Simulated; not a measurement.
# Decaying states in the gap of MgF2, part 2 of 2

Wanted: the complex bands of MgF2 across its gap.

PBE DFT, plane waves, PAW files (the session's first sound run).

So far, gap on path (eV): step 2 (band edges) 6.38; step 5 (band edges under strain, k-mesh 6×6×6, strain -0.02) 6.55.

## Step 6: Complex bands under strain, strain -0.02

This step: PBE DFT, plane waves, PAW files; complex bands by layer matching along the plane's normal.

The complex bands of the strained cell.

input.yaml

```yaml
crystal:
  lattice:
    - [3.83788776, 0.0, 0.0]
    - [0.0, 6.46546768, 0.0]
    - [1.91894388, 3.23273384, 4.2024017]
  atoms:
    - { symbol: Mg, position: [0.395492, 0.145492, 0.209016] }
    - { symbol: Mg, position: [0.604508, 0.854508, 0.790984] }
    - { symbol: F, position: [0.15912, 0.90912, 0.68176] }
    - { symbol: F, position: [0.5, 0.5, 0.0] }
    - { symbol: F, position: [0.84088, 0.09088, 0.31824] }
    - { symbol: F, position: [0.5, 0.0, 0.0] }
kpoints:
  mp_grid: { grid: [6, 6, 6] }
scf:
  occupations: { method: fixed }
hamiltonian:
  xc: pbe
output:
  eigenvalues: true
  transmission:
    leads: [[0, 0]]
    kpoints: [[0.0, 0.0], [0.3958, 0.0]]
    e_range: [-1.0, 7.55]
    de: 0.21
```

Run with:

```console
> dft run input.yaml --threads 2 --pin off --max-ram 4096MiB --backend cpu --events-out ev --progress --plain --runs-dir out
```

Numbers of over 12 decimals in the logs are rounded to 6 here.

The log of the run:

```text
[...]
Crystal: 6 atoms, lattice volume = 104.277 Å³
Basis set: ecut = 420 eV, 2035 PW (Γ)
Bands: 30, of which v1, the nominal top of the filled ones, is band 24 counted from 1 (23 counted from 0)
Symmetry: 8 space group operations
[...]
k-points: 46 of 216
[...]
SCF iter   1: F=—  HF=-7090.432713 eV  |F-HF|=—  |Δ(HF+E_count)|=         —  Δρ=1.20e-3  dr2=4.96e-4  ethr=1.77e-3  ⟨swp⟩=4.9  Hψ=5422  notcnv=0  defer=179
[...]
SCF iter   6: F=-7090.433027 eV  HF=-7090.433028 eV  |F-HF|=2.54e-8  |Δ(HF+E_count)|=   1.38e-7  Δρ=7.25e-6  dr2=2.96e-8  ethr=1.47e-10  ⟨swp⟩=7.1  Hψ=6138  notcnv=0
SCF 1 converged in 6 iterations: F = -7090.433027 eV  dr2 = 2.96e-8
[...]
transmission: 7 of 14 steps passed
transmission: 14 of 14 steps passed
SCF converged after 6 iterations
Free energy (F): -7090.433027 eV
[...]
Internal energy: -7090.433027 eV  (E = F + TS)
E sigma→0 (E₀):  -7090.433027 eV
Fermi energy:    -1.865836 eV
[...]
--- Band table (eV; the first three rows and the last of 46) ---
  k-point 0: bands = [... 20 lower, -2.4834, -2.2517, -2.1348, -1.9575, 4.6946, 10.0628, 10.3573, 10.5431, ... 2 higher]
  k-point 1: bands = [... 20 lower, -2.4508, -2.2482, -2.1483, -2.0055, 5.0445, 9.4669, 9.5061, 10.4461, ... 2 higher]
  k-point 2: bands = [... 20 lower, -2.4073, -2.2404, -2.1673, -2.1212, 5.9767, 8.5024, 8.9234, 9.5235, ... 2 higher]
  k-point 45: bands = [... 20 lower, -2.4620, -2.4620, -1.9879, -1.9879, 8.4905, 8.4905, 9.6097, 9.6097, ... 2 higher]
--- Transmission ---
  basis      : 217 plane waves across, 7 finite elements along
  points     : 2, as listed
[...]
crystal 0  : F4Mg2, at the sites [0, 0], period 4.2024 Å: whole cells are its period
[...]
channels       : 0.000000e0 a spin
[...]
slowest decay  : 0.6336 /Å at (0.0000, 0.0000)
```

Run time: 38 s. Hardware: 2 threads of Intel Xeon 6975P-C (Granite Rapids), shared host; peak memory 0.58 GiB; 47 s of CPU time.

This step gave:

```
level to which the leads are filled                       : 3.280 eV from the Fermi level
decay constant at the filling level, zone centre          : 0.6336 Å⁻¹
decay constant at the filling level, slowest listed point : 0.6336 Å⁻¹
```

K parallel (0, 0); values up to 1.5 1/Å, a degenerate pair printed once or twice; energies at which all values exceed this have no row. Im kz of the slowest decaying states against energy, zero at the highest filled level on the SCF mesh:

| energy (eV) | decay 1 (Å⁻¹) | decay 2 (Å⁻¹) | decay 3 (Å⁻¹) | decay 4 (Å⁻¹) |
| --- | --- | --- | --- | --- |
| -1.00 | 0.0890 | 0.119 | 0.706 | 1.19 |
| -0.37 | 0.132 | 0.153 | 0.393 | 0.418 |
| 0.05 | 0.400 | 0.523 | 0.681 | 0.825 |
| 0.26 | 0.563 | 0.600 | 0.782 | 0.925 |
| 0.89 | 0.633 | 0.913 | 0.972 | 1.10 |
| 1.31 | 0.655 | 1.04 | 1.06 | 1.17 |
| 1.94 | 0.666 | 1.18 | 1.19 | 1.19 |
| 2.57 | 0.658 | 1.20 | 1.25 | 1.27 |
| 3.20 | 0.634 | 1.21 | 1.24 | 1.29 |
| 3.83 | 0.595 | 1.21 | 1.23 | 1.29 |
| 4.46 | 0.542 | 1.21 | 1.22 | 1.25 |
| 5.09 | 0.468 | 1.18 | 1.19 | 1.23 |
| 5.51 | 0.404 | 1.15 | 1.16 | 1.24 |
| 6.14 | 0.263 | 1.07 | 1.10 | 1.28 |
| 6.77 | 0.997 | 1.04 | 1.33 | 1.36 |
| 7.40 | 0.915 | 0.980 | 1.32 | 1.33 |

K parallel (0.3958, 0); values up to 1.5 1/Å, a degenerate pair printed once or twice; energies at which all values exceed this have no row. Table of Im kz of the slowest decaying states by energy, zero at the highest filled level on the SCF mesh:

| energy (eV) | decay 1 (Å⁻¹) | decay 2 (Å⁻¹) | decay 3 (Å⁻¹) | decay 4 (Å⁻¹) |
| --- | --- | --- | --- | --- |
| -1.00 | 0.175 | 0.716 | 0.729 | 1.05 |
| -0.58 | 0.253 | 0.309 | 0.362 | 0.861 |
| -0.16 | 0.205 | 0.372 | 0.751 | 1.01 |
| 0.05 | 0.343 | 0.485 | 0.867 | 1.05 |
| 0.26 | 0.582 | 0.691 | 0.959 | 1.08 |
| 0.68 | 0.804 | 1.02 | 1.11 | 1.17 |
| 1.10 | 0.947 | 1.10 | 1.11 | 1.28 |
| 1.52 | 1.06 | 1.12 | 1.15 | 1.39 |
| 1.94 | 1.14 | 1.14 | 1.18 | 1.47 |
| 2.36 | 1.17 | 1.21 | 1.21 | 1.48 |
| 2.78 | 1.24 | 1.25 | 1.26 | 1.31 |
| 3.20 | 1.06 | 1.27 | 1.28 | 1.31 |
| 3.62 | 0.999 | 1.24 | 1.27 | 1.28 |
| 4.04 | 0.950 | 1.19 | 1.25 | 1.25 |
| 4.46 | 0.906 | 1.14 | 1.22 | 1.23 |
| 4.88 | 0.862 | 1.11 | 1.20 | 1.21 |
| 5.30 | 0.817 | 1.07 | 1.18 | 1.19 |
| 5.72 | 0.768 | 1.04 | 1.15 | 1.16 |
| 6.14 | 0.716 | 0.999 | 1.13 | 1.14 |
| 6.56 | 0.657 | 0.960 | 1.11 | 1.11 |
| 6.98 | 0.590 | 0.920 | 1.08 | 1.08 |
| 7.40 | 0.510 | 0.876 | 1.05 | 1.06 |

At the listed wavevectors the last open channel is at -0.16 eV and the next at +6.56 eV on the grid. At +3.20 eV, the grid energy nearest the filling level (the middle of the gap on the SCF mesh), the slowest state at the listed wavevectors decays with κ = 0.634 Å⁻¹, its amplitude falling by e over 1.6 Å; the first such run, plane (001), gave 0.624 Å⁻¹ over as many of its listed wavevectors.

## Step 7: Band edges under strain, k-mesh 6×6×6, strain 0.02

This step: PBE DFT, plane waves, PAW files.

The edges again under strain +0.02, with the ions at fixed fractions.

Edit input.yaml of step 6 so:

```diff
@@ -2,5 +2,5 @@
   lattice:
-    - [3.83788776, 0.0, 0.0]
-    - [0.0, 6.46546768, 0.0]
-    - [1.91894388, 3.23273384, 4.2024017]
+    - [3.99453624, 0.0, 0.0]
+    - [0.0, 6.72936432, 0.0]
+    - [1.99726812, 3.36468216, 4.3739283]
   atoms:
@@ -14,2 +14,3 @@
   mp_grid: { grid: [6, 6, 6] }
+  band_path: { path: [VBM, CBM], npoints: 30 }
 scf:
@@ -20,6 +21 @@
   eigenvalues: true
-  transmission:
-    leads: [[0, 0]]
-    kpoints: [[0.0, 0.0], [0.3958, 0.0]]
-    e_range: [-1.0, 7.55]
-    de: 0.21
```

The log of the run:

```text
[...]
Crystal: 6 atoms, lattice volume = 117.574 Å³
Basis set: ecut = 420 eV, 2299 PW (Γ)
Bands: 30, of which v1, the nominal top of the filled ones, is band 24 counted from 1 (23 counted from 0)
Symmetry: 8 space group operations
[...]
k-points: 46 of 216
[...]
SCF iter   1: F=—  HF=-7090.482121 eV  |F-HF|=—  |Δ(HF+E_count)|=         —  Δρ=1.00e-3  dr2=4.99e-4  ethr=1.77e-3  ⟨swp⟩=5.0  Hψ=5378  notcnv=0  defer=176
[...]
SCF iter   6: F=-7090.482719 eV  HF=-7090.482719 eV  |F-HF|=2.21e-8  |Δ(HF+E_count)|=   6.49e-8  Δρ=6.39e-6  dr2=2.45e-8  ethr=1.88e-10  ⟨swp⟩=7.1  Hψ=5837  notcnv=0
SCF 1 converged in 6 iterations: F = -7090.482719 eV  dr2 = 2.45e-8
[...]
SCF converged after 6 iterations
Free energy (F): -7090.482719 eV
[...]
Internal energy: -7090.482719 eV  (E = F + TS)
E sigma→0 (E₀):  -7090.482719 eV
Fermi energy:    -2.492124 eV
[...]
--- Band table (eV; the first three rows and the last of 46) ---
  k-point 0: bands = [... 20 lower, -3.0487, -2.7861, -2.7138, -2.5848, 3.7139, 8.8352, 8.8550, 9.1709, ... 2 higher]
  k-point 1: bands = [... 20 lower, -3.0183, -2.7830, -2.7269, -2.6198, 4.0379, 8.0882, 8.3044, 9.0701, ... 2 higher]
  k-point 2: bands = [... 20 lower, -2.9729, -2.7770, -2.7500, -2.7002, 4.9168, 7.3409, 7.7513, 7.8924, ... 2 higher]
  k-point 45: bands = [... 20 lower, -2.9722, -2.9722, -2.6037, -2.6037, 7.3887, 7.3887, 8.2063, 8.2063, ... 2 higher]
```

Wall time 14 s (2 threads); peak memory 0.45 GiB.

This step gave:

| Quantity | Value |
| --- | --- |
| free energy | -7090.4827 eV |
| Fermi energy | -2.492 eV |
| gap on the k-mesh | 6.206 eV |
| gap on path | 6.202 eV, by band count; negative where bands overlap |
| direct gap on path | 6.299 eV |
| edge places on path | 0, 0.6226 1/A along the path |

Electronic bands along the path, in eV, zero at the Fermi level (highest filled level under fixed occupations); v1 is the highest filled band, c1 the lowest empty one:

| point | v4 | v3 | v2 | v1 | c1 |
| --- | --- | --- | --- | --- | --- |
| VBM | -0.59 | -0.34 | -0.29 | 0.00 | 8.06 |
| halfway | -0.61 | -0.29 | -0.24 | -0.09 | 6.73 |
| CBM | -0.56 | -0.29 | -0.22 | -0.09 | 6.21 |

The searched edges give 6.20 eV, against 6.21 eV on the mesh.

## Step 8: Complex bands under strain, strain 0.02

This step: PBE DFT, plane waves, PAW files; complex bands by layer matching along the plane's normal.

The complex bands of the strained cell.

Edit input.yaml of step 7 so:

```diff
@@ -14,3 +14,2 @@
   mp_grid: { grid: [6, 6, 6] }
-  band_path: { path: [VBM, CBM], npoints: 30 }
 scf:
@@ -21 +20,6 @@
   eigenvalues: true
+  transmission:
+    leads: [[0, 0]]
+    kpoints: [[0.0, 0.0], [0.3958, 0.0]]
+    e_range: [-1.0, 7.2]
+    de: 0.21
```

The log of the run:

```text
[...]
Crystal: 6 atoms, lattice volume = 117.574 Å³
Basis set: ecut = 420 eV, 2299 PW (Γ)
Bands: 30, of which v1, the nominal top of the filled ones, is band 24 counted from 1 (23 counted from 0)
Symmetry: 8 space group operations
[...]
k-points: 46 of 216
[...]
SCF iter   1: F=—  HF=-7090.482121 eV  |F-HF|=—  |Δ(HF+E_count)|=         —  Δρ=1.00e-3  dr2=4.99e-4  ethr=1.77e-3  ⟨swp⟩=5.0  Hψ=5378  notcnv=0  defer=176
[...]
SCF iter   6: F=-7090.482719 eV  HF=-7090.482719 eV  |F-HF|=2.21e-8  |Δ(HF+E_count)|=   6.49e-8  Δρ=6.39e-6  dr2=2.45e-8  ethr=1.88e-10  ⟨swp⟩=7.1  Hψ=5837  notcnv=0
SCF 1 converged in 6 iterations: F = -7090.482719 eV  dr2 = 2.45e-8
[...]
transmission: 7 of 14 steps passed
transmission: 14 of 14 steps passed
SCF converged after 6 iterations
Free energy (F): -7090.482719 eV
[...]
Internal energy: -7090.482719 eV  (E = F + TS)
E sigma→0 (E₀):  -7090.482719 eV
Fermi energy:    -2.492124 eV
[...]
--- Band table (eV; the first three rows and the last of 46) ---
  k-point 0: bands = [... 20 lower, -3.0487, -2.7861, -2.7138, -2.5848, 3.7139, 8.8352, 8.8550, 9.1709, ... 2 higher]
  k-point 1: bands = [... 20 lower, -3.0183, -2.7830, -2.7269, -2.6198, 4.0379, 8.0882, 8.3044, 9.0701, ... 2 higher]
  k-point 2: bands = [... 20 lower, -2.9729, -2.7770, -2.7500, -2.7002, 4.9168, 7.3409, 7.7513, 7.8924, ... 2 higher]
  k-point 45: bands = [... 20 lower, -2.9722, -2.9722, -2.6037, -2.6037, 7.3887, 7.3887, 8.2063, 8.2063, ... 2 higher]
--- Transmission ---
  basis      : 239 plane waves across, 7 finite elements along
  points     : 2, as listed
[...]
crystal 0  : F4Mg2, at the sites [0, 0], period 4.3739 Å: whole cells are its period
[...]
channels       : 0.000000e0 a spin
[...]
slowest decay  : 0.6129 /Å at (0.0000, 0.0000)
```

Wall time 46 s (2 threads); peak memory 0.66 GiB; 62 s of CPU time.

Numbers from this step:

* level to which the leads are filled: 3.103 eV from the Fermi level
* decay constant at the filling level, zone centre: 0.6129 Å⁻¹
* decay constant at the filling level, slowest listed point: 0.6129 Å⁻¹

K parallel (0, 0); values up to 1.5 1/Å, a degenerate pair printed once or twice; energies at which all values exceed this have no row. Table of Im kz of the slowest decaying states by energy, zero at the highest filled level on the SCF mesh:

| energy (eV) | decay 1 (Å⁻¹) | decay 2 (Å⁻¹) | decay 3 (Å⁻¹) | decay 4 (Å⁻¹) |
| --- | --- | --- | --- | --- |
| -1.00 | 0.140 | 0.783 | 1.21 | 1.29 |
| -0.37 | 0.289 | 0.382 | 0.469 | 0.748 |
| 0.05 | 0.438 | 0.520 | 0.661 | 0.843 |
| 0.26 | 0.559 | 0.644 | 0.774 | 0.945 |
| 0.68 | 0.611 | 0.877 | 0.916 | 1.07 |
| 1.31 | 0.648 | 1.06 | 1.09 | 1.15 |
| 1.94 | 0.655 | 1.18 | 1.18 | 1.23 |
| 2.57 | 0.642 | 1.19 | 1.23 | 1.28 |
| 3.20 | 0.613 | 1.20 | 1.22 | 1.29 |
| 3.62 | 0.585 | 1.20 | 1.21 | 1.28 |
| 4.25 | 0.528 | 1.17 | 1.22 | 1.23 |
| 4.88 | 0.449 | 1.14 | 1.16 | 1.25 |
| 5.51 | 0.335 | 1.08 | 1.09 | 1.29 |
| 5.93 | 0.215 | 1.03 | 1.04 | 1.33 |
| 6.56 | 0.954 | 0.983 | 1.33 | 1.34 |
| 7.19 | 0.867 | 0.919 | 1.29 | 1.31 |

K parallel (0.3958, 0); values up to 1.5 1/Å, a degenerate pair printed once or twice; energies at which all values exceed this have no row. Im kz of the slowest decaying states against energy, zero at the highest filled level on the SCF mesh:

| energy (eV) | decay 1 (Å⁻¹) | decay 2 (Å⁻¹) | decay 3 (Å⁻¹) | decay 4 (Å⁻¹) |
| --- | --- | --- | --- | --- |
| -1.00 | 0.115 | 0.227 | 0.865 | 0.929 |
| -0.58 | 0.239 | 0.354 | 0.373 | 0.672 |
| -0.16 | 0.238 | 0.346 | 0.761 | 1.02 |
| 0.05 | 0.361 | 0.523 | 0.871 | 1.08 |
| 0.26 | 0.606 | 0.762 | 0.930 | 1.10 |
| 0.68 | 0.834 | 0.986 | 1.13 | 1.17 |
| 1.10 | 0.980 | 1.07 | 1.13 | 1.30 |
| 1.52 | 1.09 | 1.13 | 1.13 | 1.41 |
| 1.94 | 1.16 | 1.17 | 1.17 | 1.45 |
| 2.36 | 1.16 | 1.20 | 1.23 | 1.33 |
| 2.78 | 1.04 | 1.23 | 1.26 | 1.32 |
| 3.20 | 0.983 | 1.23 | 1.24 | 1.26 |
| 3.41 | 0.959 | 1.19 | 1.23 | 1.25 |
| 3.83 | 0.915 | 1.14 | 1.21 | 1.24 |
| 4.25 | 0.872 | 1.10 | 1.19 | 1.22 |
| 4.67 | 0.828 | 1.07 | 1.17 | 1.19 |
| 5.09 | 0.782 | 1.03 | 1.15 | 1.17 |
| 5.51 | 0.732 | 0.992 | 1.13 | 1.14 |
| 5.93 | 0.676 | 0.953 | 1.11 | 1.11 |
| 6.35 | 0.613 | 0.913 | 1.08 | 1.09 |
| 6.77 | 0.539 | 0.869 | 1.06 | 1.06 |
| 7.19 | 0.448 | 0.821 | 1.03 | 1.03 |

At the listed wavevectors the last open channel is at -0.16 eV and the next at +6.35 eV on the grid. At +3.20 eV, the grid energy nearest the filling level (the middle of the gap on the SCF mesh), the slowest state at the listed wavevectors decays with κ = 0.613 Å⁻¹, its amplitude falling by e over 1.6 Å; the first such run, plane (001), gave 0.624 Å⁻¹ over as many of its listed wavevectors.

## Step 9: A check of the settings

This step: PBE DFT, plane waves, PAW files; complex bands by layer matching along the plane's normal; changed: kpoints.mp_grid.grid = [3, 3, 3], scf.lower_state_search = "standard", kpoints.mp_grid.shift = [0.5, 0.5, 0.5].

This run repeats an earlier one, its twin (the complex run, plane (001)), with three settings changed (kpoints.mp_grid.grid, kpoints.mp_grid.shift, scf.lower_state_search; files written aside). It is meant to test whether the SCF mesh is converged and how the run responds. Where the input is shown as a difference, that is against the step before, not the twin.

input.yaml

```yaml
crystal:
  lattice:
    - [3.916212, 0.0, 0.0]
    - [0.0, 6.597416, 0.0]
    - [1.958106, 3.298708, 4.288165]
  atoms:
    - { symbol: Mg, position: [0.395492, 0.145492, 0.209016] }
    - { symbol: Mg, position: [0.604508, 0.854508, 0.790984] }
    - { symbol: F, position: [0.15912, 0.90912, 0.68176] }
    - { symbol: F, position: [0.5, 0.5, 0.0] }
    - { symbol: F, position: [0.84088, 0.09088, 0.31824] }
    - { symbol: F, position: [0.5, 0.0, 0.0] }
kpoints:
  mp_grid: { grid: [3, 3, 3], shift: [0.5, 0.5, 0.5] }
scf:
  occupations: { method: fixed }
  lower_state_search: standard
hamiltonian:
  xc: pbe
output:
  eigenvalues: true
  transmission:
    leads: [[0, 0]]
    kpoints: [[0.0, 0.0], [0.3958, 0.0], [0.5, 0.0]]
    e_range: [-1.0, 7.38]
    de: 0.21
```

The log of the run:

```text
Warning: crystal.symmetry: narrowed to the stabiliser of the k-point mesh — unitary ops 8 → 4; excluded 4 operations that carry a point of the 3×3×3 mesh (shift [0.5, 0.5, 0.5]) off the mesh (the run samples exactly the mesh kpoints.mp_grid names, as under crystal.symmetry.detect: false, and its converged state has the mesh's symmetry, not the crystal's; ε∞, the Born charges and the force constants of a linear response (`dielectric:` by the response, `phonons.method: dfpt`) are averaged over those of the crystal's operations that the state keeps within a tolerance, where `mesh_tensors`, `unaveraged_element` or `gamma_mean_max_change_ev_ang2` stands beside them; [rest of the remark cut]
[...]
Crystal: 6 atoms, lattice volume = 110.793 Å³
Basis set: ecut = 420 eV, 2199 PW (Γ)
Bands: 30, of which v1, the nominal top of the filled ones, is band 24 counted from 1 (23 counted from 0)
Symmetry: 4 space group operations
k-points: 10 of 27
[...]
SCF iter   1: F=—  HF=-7090.528744 eV  |F-HF|=—  |Δ(HF+E_count)|=         —  Δρ=1.07e-3  dr2=4.62e-4  ethr=1.77e-3  ⟨swp⟩=5.0  Hψ=1177  notcnv=0  defer=40
[...]
SCF iter   6: F=-7090.528920 eV  HF=-7090.528920 eV  |F-HF|=9.92e-9  |Δ(HF+E_count)|=   5.42e-8  Δρ=4.83e-6  dr2=1.30e-8  ethr=1.42e-10  ⟨swp⟩=7.1  Hψ=1263  notcnv=0
SCF 1 converged in 6 iterations: F = -7090.528920 eV  dr2 = 1.30e-8
[...]
transmission: 7 of 21 steps passed
transmission: 14 of 21 steps passed
transmission: 21 of 21 steps passed
SCF converged after 6 iterations
Free energy (F): -7090.528920 eV
[...]
Internal energy: -7090.528920 eV  (E = F + TS)
E sigma→0 (E₀):  -7090.528920 eV
Fermi energy:    -2.215369 eV
[...]
--- Band table (eV; the first three rows and the last of 10) ---
  k-point 0: bands = [... 20 lower, -2.8469, -2.5236, -2.4192, -2.3369, 4.7141, 8.9097, 9.4463, 10.5346, ... 2 higher]
  k-point 1: bands = [... 20 lower, -2.8071, -2.5514, -2.4207, -2.3784, 5.8488, 7.5328, 8.5198, 9.5665, ... 2 higher]
  k-point 2: bands = [... 20 lower, -2.7536, -2.6778, -2.4124, -2.3458, 5.9482, 6.7318, 9.1638, 10.5464, ... 2 higher]
  k-point 9: bands = [... 20 lower, -2.7367, -2.7367, -2.3089, -2.3089, 7.7940, 7.7940, 9.4819, 9.4819, ... 2 higher]
--- Transmission ---
  basis      : 227 plane waves across, 7 finite elements along
  points     : 3, as listed
[...]
crystal 0  : F4Mg2, at the sites [0, 0], period 4.2882 Å: whole cells are its period
[...]
channels       : 0.000000e0 a spin
[...]
slowest decay  : 0.6130 /Å at (0.0000, 0.0000)
```

Elapsed: 56 s, on 2 threads; peak memory 0.62 GiB.

Residual by cycle:

cycle, log10 residual and a bar from the least value:
```
        1       -3.3 ##############################
        2       -4.0 ##########################
        3       -4.7 #####################
        4       -6.0 ############
        5       -7.2 #####
        6       -7.9
```

The run finished with changed settings (kpoints.mp_grid.grid = [3, 3, 3], scf.lower_state_search = "standard" and kpoints.mp_grid.shift = [0.5, 0.5, 0.5]); it serves as a test.

The two runs compared:

| quantity | this run | sound run | difference |
| --- | --- | --- | --- |
| free energy (eV) | -7090.5 | -7090.5 | -2.9e-4 |
| Fermi energy (eV) | -2.2154 | -2.1951 | -0.0202 |
| gap on the k-mesh (eV) | 6.9295 | 6.3883 | 0.541 |
| level to which the leads are filled (eV from the Fermi level) | 3.4647 | 3.1941 | 0.271 |
| decay constant at the filling level, zone centre (Å⁻¹) | 0.61301 | 0.62392 | -0.0109 |
| decay constant at the filling level, slowest listed point (Å⁻¹) | 0.613 | 0.6239 | -0.0109 |

The two runs differ clearly in the gap on the k-mesh: 6.93 eV against 6.39 eV.

## Step 10: Results

| Property | Result |
| --- | --- |
| band gap | 6.38 eV |
| least decay constant at mid-gap, normal to (001) | 0.624 Å⁻¹ |
| least decay constant on a mesh, normal to (001) | 0.625 Å⁻¹ |
| least decay constant, strain -0.02 | 0.634 Å⁻¹ |
| least decay constant, strain +0.02 | 0.613 Å⁻¹ |

With PBE, the slowest decay at the wavevectors tried is κ = 0.624 Å⁻¹, normal to (001). Through such a film the transmission near mid-gap falls as exp(−2κd), a factor of ten every 1.8 Å. A free electron under a barrier of half the gap would need a mass of 0.46 mₑ to decay at this rate. A semilocal functional narrows gaps, so real decay constants are likely larger.

[Logs are printed without paths, hosts, clocks, repeated set-up lines and the standing remarks that a program may print on its own settings, such as how far it seeks lower states.]

[Hosts, paths, dates, database ids (printed as entryN), source tags and the programs' standing remarks are cut or masked in the printed files.]
